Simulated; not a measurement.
# FeSi (Fersilicite): how G0W0 depends on its starting point, part 2 of 2

How much of the starting functional survives in the G0W0 gap of FeSi (Fersilicite)?

G0W0 on several functionals, plane waves, PAW. Known limits of the many-body steps: not at the basis limit; mesh may overstate the screening; no spin polarisation; d states lean on the start; coarse k mesh.

So far. Step 2 (G0W0 on r2SCAN): The gap on the mesh goes from 0.36 eV to 0.38 eV, a correction of +0.02 eV, though a band edge has moved to another state.

The database entry behind the starting cell differs from later determinations by our own check (about 0.5 % short), so it need not match the best structure at ambient conditions.

In doubt: masses and optical values from hybrid runs of this build are listed as unsure (steps 3, 4), which bears on the screening that GW takes from such a start; one-shot GW on d or f shells is unsure, so the values of those runs are not to be relied on.

## Step 3: G0W0 on HSE06

The same correction from a different start measures what one shot leaves open.

This step: G0W0 on HSE06, plane waves, PAW.

File input.yaml:

```yaml
crystal:
  lattice:
    - [4.467, 0.0, 0.0]
    - [0.0, 4.467, 0.0]
    - [0.0, 0.0, 4.467]
  atoms:
    - { symbol: Fe, position: [0.1346997115, 0.1346997115, 0.1346997115] }
    - { symbol: Fe, position: [0.3653002885, 0.8653002885, 0.6346997115] }
    - { symbol: Fe, position: [0.6346997115, 0.3653002885, 0.8653002885] }
    - { symbol: Fe, position: [0.8653002885, 0.6346997115, 0.3653002885] }
    - { symbol: Si, position: [0.8402905842, 0.8402905842, 0.8402905842] }
    - { symbol: Si, position: [0.6597094158, 0.1597094158, 0.3402905842] }
    - { symbol: Si, position: [0.3402905842, 0.6597094158, 0.1597094158] }
    - { symbol: Si, position: [0.1597094158, 0.3402905842, 0.6597094158] }
kpoints:
  mp_grid: { grid: [4, 4, 4] }
hamiltonian:
  xc: hse06
scf:
  occupations: { method: fixed }
gw:
  n_empty_bands: 705
  ecut_chi: 230.0
  qp_bands: [v2, c2]
  qp_kpoints: band_edges
  screening: { model: contour_deformation }
```

Launch:

```console
dft run input.yaml --threads 3 --pin off --max-ram 92160MiB --backend cuda --events-out ev --progress --plain --runs-dir out --devices 1 --max-vram 13GiB  # rebuilt from the run's record
```

Numbers of over 12 decimals in the logs are rounded to 6 here.

What it wrote:

```text
GPUs: using 1 of 1 available (devices: 1).
[...]
davidson cushion auto → on  (no smearing: the cushion is to keep the highest requested band from converging to the state above it; pin scf.eigensolver.cushion to override)
[...]
GPU FFT provider: cuFFT
GPU libraries: cuBLAS 13.8.2, cuFFT 12.4.0, cuSOLVER 12.3.4
Crystal: 8 atoms, lattice volume = 89.135 Å³
Basis set: ecut = 420 eV, 1743 PW (Γ)
Bands: 48, of which v1, the nominal top of the filled ones, is band 40 counted from 1 (39 counted from 0)
Symmetry: 12 space group operations
[...]
k-points: 11 of 64 (time reversal used)
[...]
GPU buffer pool allocated for 27000 grid points (all kernels)
[...]
SCF iter   1: F=—  HF=-20469.268192 eV  |F-HF|=—  |Δ(HF+E_count)|=         —  Δρ=1.22e-2  dr2=3.78e-2  ethr=1.77e-3  ⟨swp⟩=6.1  Hψ=2594  notcnv=0
[...]
SCF iter   6: F=-20469.256981 eV  HF=-20469.256981 eV  |F-HF|=1.03e-7  |Δ(HF+E_count)|=   5.35e-6  Δρ=2.75e-5  dr2=3.32e-7  ethr=4.89e-8  ⟨swp⟩=3.0  Hψ=1357  notcnv=0
SCF 1 stopped early in 6 iterations: F = -20469.256981 eV  dr2 = 3.32e-7
[...]
GPU FFT provider: cuFFT
GPU libraries: cuBLAS 13.8.2, cuFFT 12.4.0, cuSOLVER 12.3.4
[...]
GPU buffer pool allocated for 27000 grid points (all kernels)
[...]
Free energy (F): -20461.255007 eV
Frozen-core exchange: fock
[...]
Internal energy: -20461.255007 eV  (E = F + TS)
E sigma→0 (E₀):  -20461.255007 eV
Fermi energy:    15.685839 eV
[...]
--- Band table (eV; the first three rows and the last of 11) ---
  k-point 0: bands = [... 36 lower, 15.1658, 15.1658, 15.2325, 15.2325, 17.5715, 17.5715, 17.5715]
  k-point 1: bands = [... 36 lower, 14.7592, 15.1160, 15.2688, 15.6858, 17.2312, 17.4909, 18.2812]
  k-point 2: bands = [... 36 lower, 14.8511, 14.8511, 15.4313, 15.4313, 17.2345, 17.2345, 18.5332]
  k-point 10: bands = [... 36 lower, 14.8727, 14.8727, 14.8727, 14.8727, 17.5946, 17.5946, 17.5946]
  guard bands above this table: 5 of the run's 48 bands. The solve was not asked for them (output.publish_guard_bands: true or output.eigenvalues: true publishes all)
[...]
0    39     15.2325   -35.1634     4.9277   -31.6469  0.6942    16.6140    16.6439  root
     0    40     15.2325   -35.1634     4.9277   -31.6469  0.6942    16.6140    16.6439  root
     0    41     17.5715   -24.4517    -4.4665   -29.3376  0.7032    17.9935    17.9909  root
     0    42     17.5715   -24.4517    -4.4665   -29.3376  0.7032    17.9935    17.9909  root
     1    39     15.2688   -34.1624     4.6294   -30.8631  0.6995    16.5734    16.5989  root
     1    40     15.6858   -28.0137     2.8820   -25.9637  0.7356    16.5106    16.5178  root
     1    41     17.2312   -24.2721    -4.7265   -29.3944  0.7013    17.6291    17.6270  root
     1    42     17.4909   -24.1313    -4.6719   -29.1881  0.7026    17.8779    17.8757  root
[...]
10    39     14.8727   -30.9525     3.2414   -28.7507  0.6997    15.8966    15.9123  root
    10    40     14.8727   -30.9525     3.2414   -28.7507  0.6997    15.8966    15.9123  root
    10    41     17.5946   -23.5553    -5.0355   -28.9016  0.7002    17.9070    17.9055  root
    10    42     17.5946   -23.5553    -5.0355   -28.9016  0.7002    17.9070    17.9055  root
```

The job ended after 1.8 min (1 × NVIDIA H100 80GB HBM3 (shared by 6 runs) with 3 threads of AMD EPYC 7R13 (Zen 3), shared host; peak memory 2.6 GiB).

Numbers from this step:

| Quantity | Value |
| --- | --- |
| bands summed | 745 |
| RPA ε∞ on this mesh (eigenvalues) | 14.33, 14.33, 14.33 |
| plane waves in the screening matrix | 739 |
| q-points in the mesh | 64 |
| G0W0 gap on the mesh | 0.9132 eV |
| k of the valence top | 0, 0, 0 |
| k of the conduction bottom | 0, 0.25, 0.25 |
| starting gap on the mesh | 1.478 eV |
| Z at the valence top | 0.6942 |
| Z at the conduction bottom | 0.7011 |
| least direct G0W0 gap on the computed points | 1.005 eV |

Against the run with 4×4×4 mesh, 705 empty bands, screening to 230 eV on r2SCAN, the gap moves by +0.54 eV, while the start moved by +1.11 eV.

## Step 4: G0W0 on PBE0

This step: G0W0 on PBE0, plane waves, PAW.

input.yaml, as its differences from that of step 3:

```diff
@@ -17,3 +17,3 @@
 hamiltonian:
-  xc: hse06
+  xc: pbe0
 scf:
```

What it wrote:

```text
GPUs: using 1 of 1 available (devices: 1).
[...]
GPU FFT provider: cuFFT
GPU libraries: cuBLAS 13.8.2, cuFFT 12.4.0, cuSOLVER 12.3.4
Crystal: 8 atoms, lattice volume = 89.135 Å³
Basis set: ecut = 420 eV, 1743 PW (Γ)
Bands: 48, of which v1, the nominal top of the filled ones, is band 40 counted from 1 (39 counted from 0)
Symmetry: 12 space group operations
[...]
k-points: 11 of 64 (time reversal used)
[...]
1    41     17.6051   -24.1973    -4.6724   -28.9634  0.7228    17.6988    17.6987  root
     1    42     17.8648   -24.0896    -4.5898   -28.7697  0.7244    17.9550    17.9549  root
[...]
10    39     14.4796   -30.9142     3.1513   -29.0915  0.7219    15.7892    15.8081  root
    10    40     14.4796   -30.9142     3.1513   -29.0915  0.7219    15.7892    15.8081  root
    10    41     17.9700   -23.4892    -4.9665   -28.4743  0.7223    17.9886    17.9886  root
    10    42     17.9700   -23.4892    -4.9665   -28.4743  0.7223    17.9886    17.9886  root
[key lines of the parts left out:]
Free energy (F): -20462.807525 eV
Fermi energy:    15.326066 eV
```

The job ended after 2.1 min (1 × NVIDIA H100 80GB HBM3 (shared by 6 runs) with 3 threads; peak memory 2.5 GiB).

Numbers from this step:

| Item | Value |
| --- | --- |
| bands summed | 745 |
| RPA ε∞ on this mesh (eigenvalues) | 12.29, 12.29, 12.29 |
| plane waves in the screening matrix | 739 |
| G0W0 gap on the mesh | 1.102 eV |
| k of the valence top | 0, 0, 0 |
| k of the conduction bottom | 0, 0.25, 0.25 |
| starting gap on the mesh | 2.208 eV |
| least direct G0W0 gap on the computed points | 1.190 eV |

Against the run with 4×4×4 mesh, 705 empty bands, screening to 230 eV on HSE06, the gap moves by +0.19 eV, while the start moved by +0.73 eV.

## Step 5: The starts together

All on the 4×4×4 mesh with 705 empty bands and screening to 230 eV. Times are wall times on 1 × NVIDIA H100 80GB HBM3 (shared by 6 runs) with 3 threads of AMD EPYC 7R13 (Zen 3), shared host, good to a factor of about two.

```tsv
start	starting gap (eV)	shift (eV)	G0W0 gap (eV)	RPA ε∞ (harmonic mean)	Z (valence, conduction)	time
r2SCAN	0.36	+0.02	0.38	30.03	0.63, 0.64	1.7 min
HSE06	1.48	−0.56	0.91	14.33	0.69, 0.70	1.8 min
PBE0	2.21	−1.11	1.10	12.29	0.71, 0.72	2.1 min
```

The parts of the quasiparticle energy at the two band edges (eV; QP = start + Σx + Σc − Vxc):

```tsv
run	edge	start	Σx	Σc	Vxc	Z	QP
r2SCAN	valence top	16.18	-34.97	4.68	-31.09	0.63	16.98
r2SCAN	conduction bottom	16.63	-26.22	-3.85	-30.79	0.64	17.35
HSE06	valence top	15.23	-35.16	4.93	-31.65	0.69	16.64
HSE06	conduction bottom	17.16	-24.25	-4.76	-29.40	0.70	17.56
PBE0	valence top	14.83	-35.14	4.85	-31.99	0.71	16.52
PBE0	conduction bottom	17.53	-24.16	-4.71	-28.96	0.72	17.63
```

For a hybrid start, Vxc holds its share of exact exchange. Where G0W0 reorders the edges (r2SCAN, HSE06 and PBE0), the two states listed lie further apart at the start than the starting gap.

## Step 6: Outcome

```
G0W0@r2SCAN  : 0.38 eV (start 0.36 eV)
G0W0@HSE06   : 0.91 eV (start 1.48 eV)
G0W0@PBE0    : 1.10 eV (start 2.21 eV)
known limits : not at the basis limit; mesh may overstate the screening; no spin polarisation; d states lean on the start; coarse k mesh
```

**Reading.** The starting gaps span 1.85 eV and the G0W0 gaps 0.72 eV. Between r2SCAN and PBE0, 0.72 eV of the 1.85 eV survives, 39 %. On HSE06 and PBE0 the correction is negative: that start lies above its own G0W0 value. The smallest correction, +0.02 eV, is on r2SCAN, the start nearest to reproducing itself. Bands and cutoff are finite, so the gap is not at the basis limit. The miss can reach some tenths of an eV and take either sign; the mesh is an error of its own. The 4×4×4 mesh is coarse for this cell (its supercell is 18 Å along the shortest edge). The RPA ε∞ on it, from the r2SCAN start, is 30.03; such meshes misread the long-range screening, most where the gap is narrow. The program warns that the mesh is coarse for exact exchange, which bears on the hybrid start's gap. For the r2SCAN start: The RPA ε∞ on this mesh reaches over 25; with a narrow direct gap a coarse mesh can overstate it, and the correction is then too small. The runs have no spin polarisation. For a closed low-spin shell that is the natural state; where a d or f shell is open it is a constraint, and the gap is then not the crystal's own. With d states at the gap, one-shot GW leans hard on its start.

[Paths, hosts, dates, memory and timing lines, banners, echoed tables and standing remarks are left out of the program output.]

[Logs are printed without paths, hosts, clocks, repeated set-up lines and the standing remarks that a program may print on its own settings, such as how far it seeks lower states.]

[Runs of the session that timed out or met a known fault of the program may be left out.]

[Cells called generated may have been cut or substituted from an entry of the Crystallography Open Database or the Materials Project.]

[Hosts, paths, dates, database ids (printed as entryN), source tags and the programs' standing remarks are cut or masked in the printed files.]
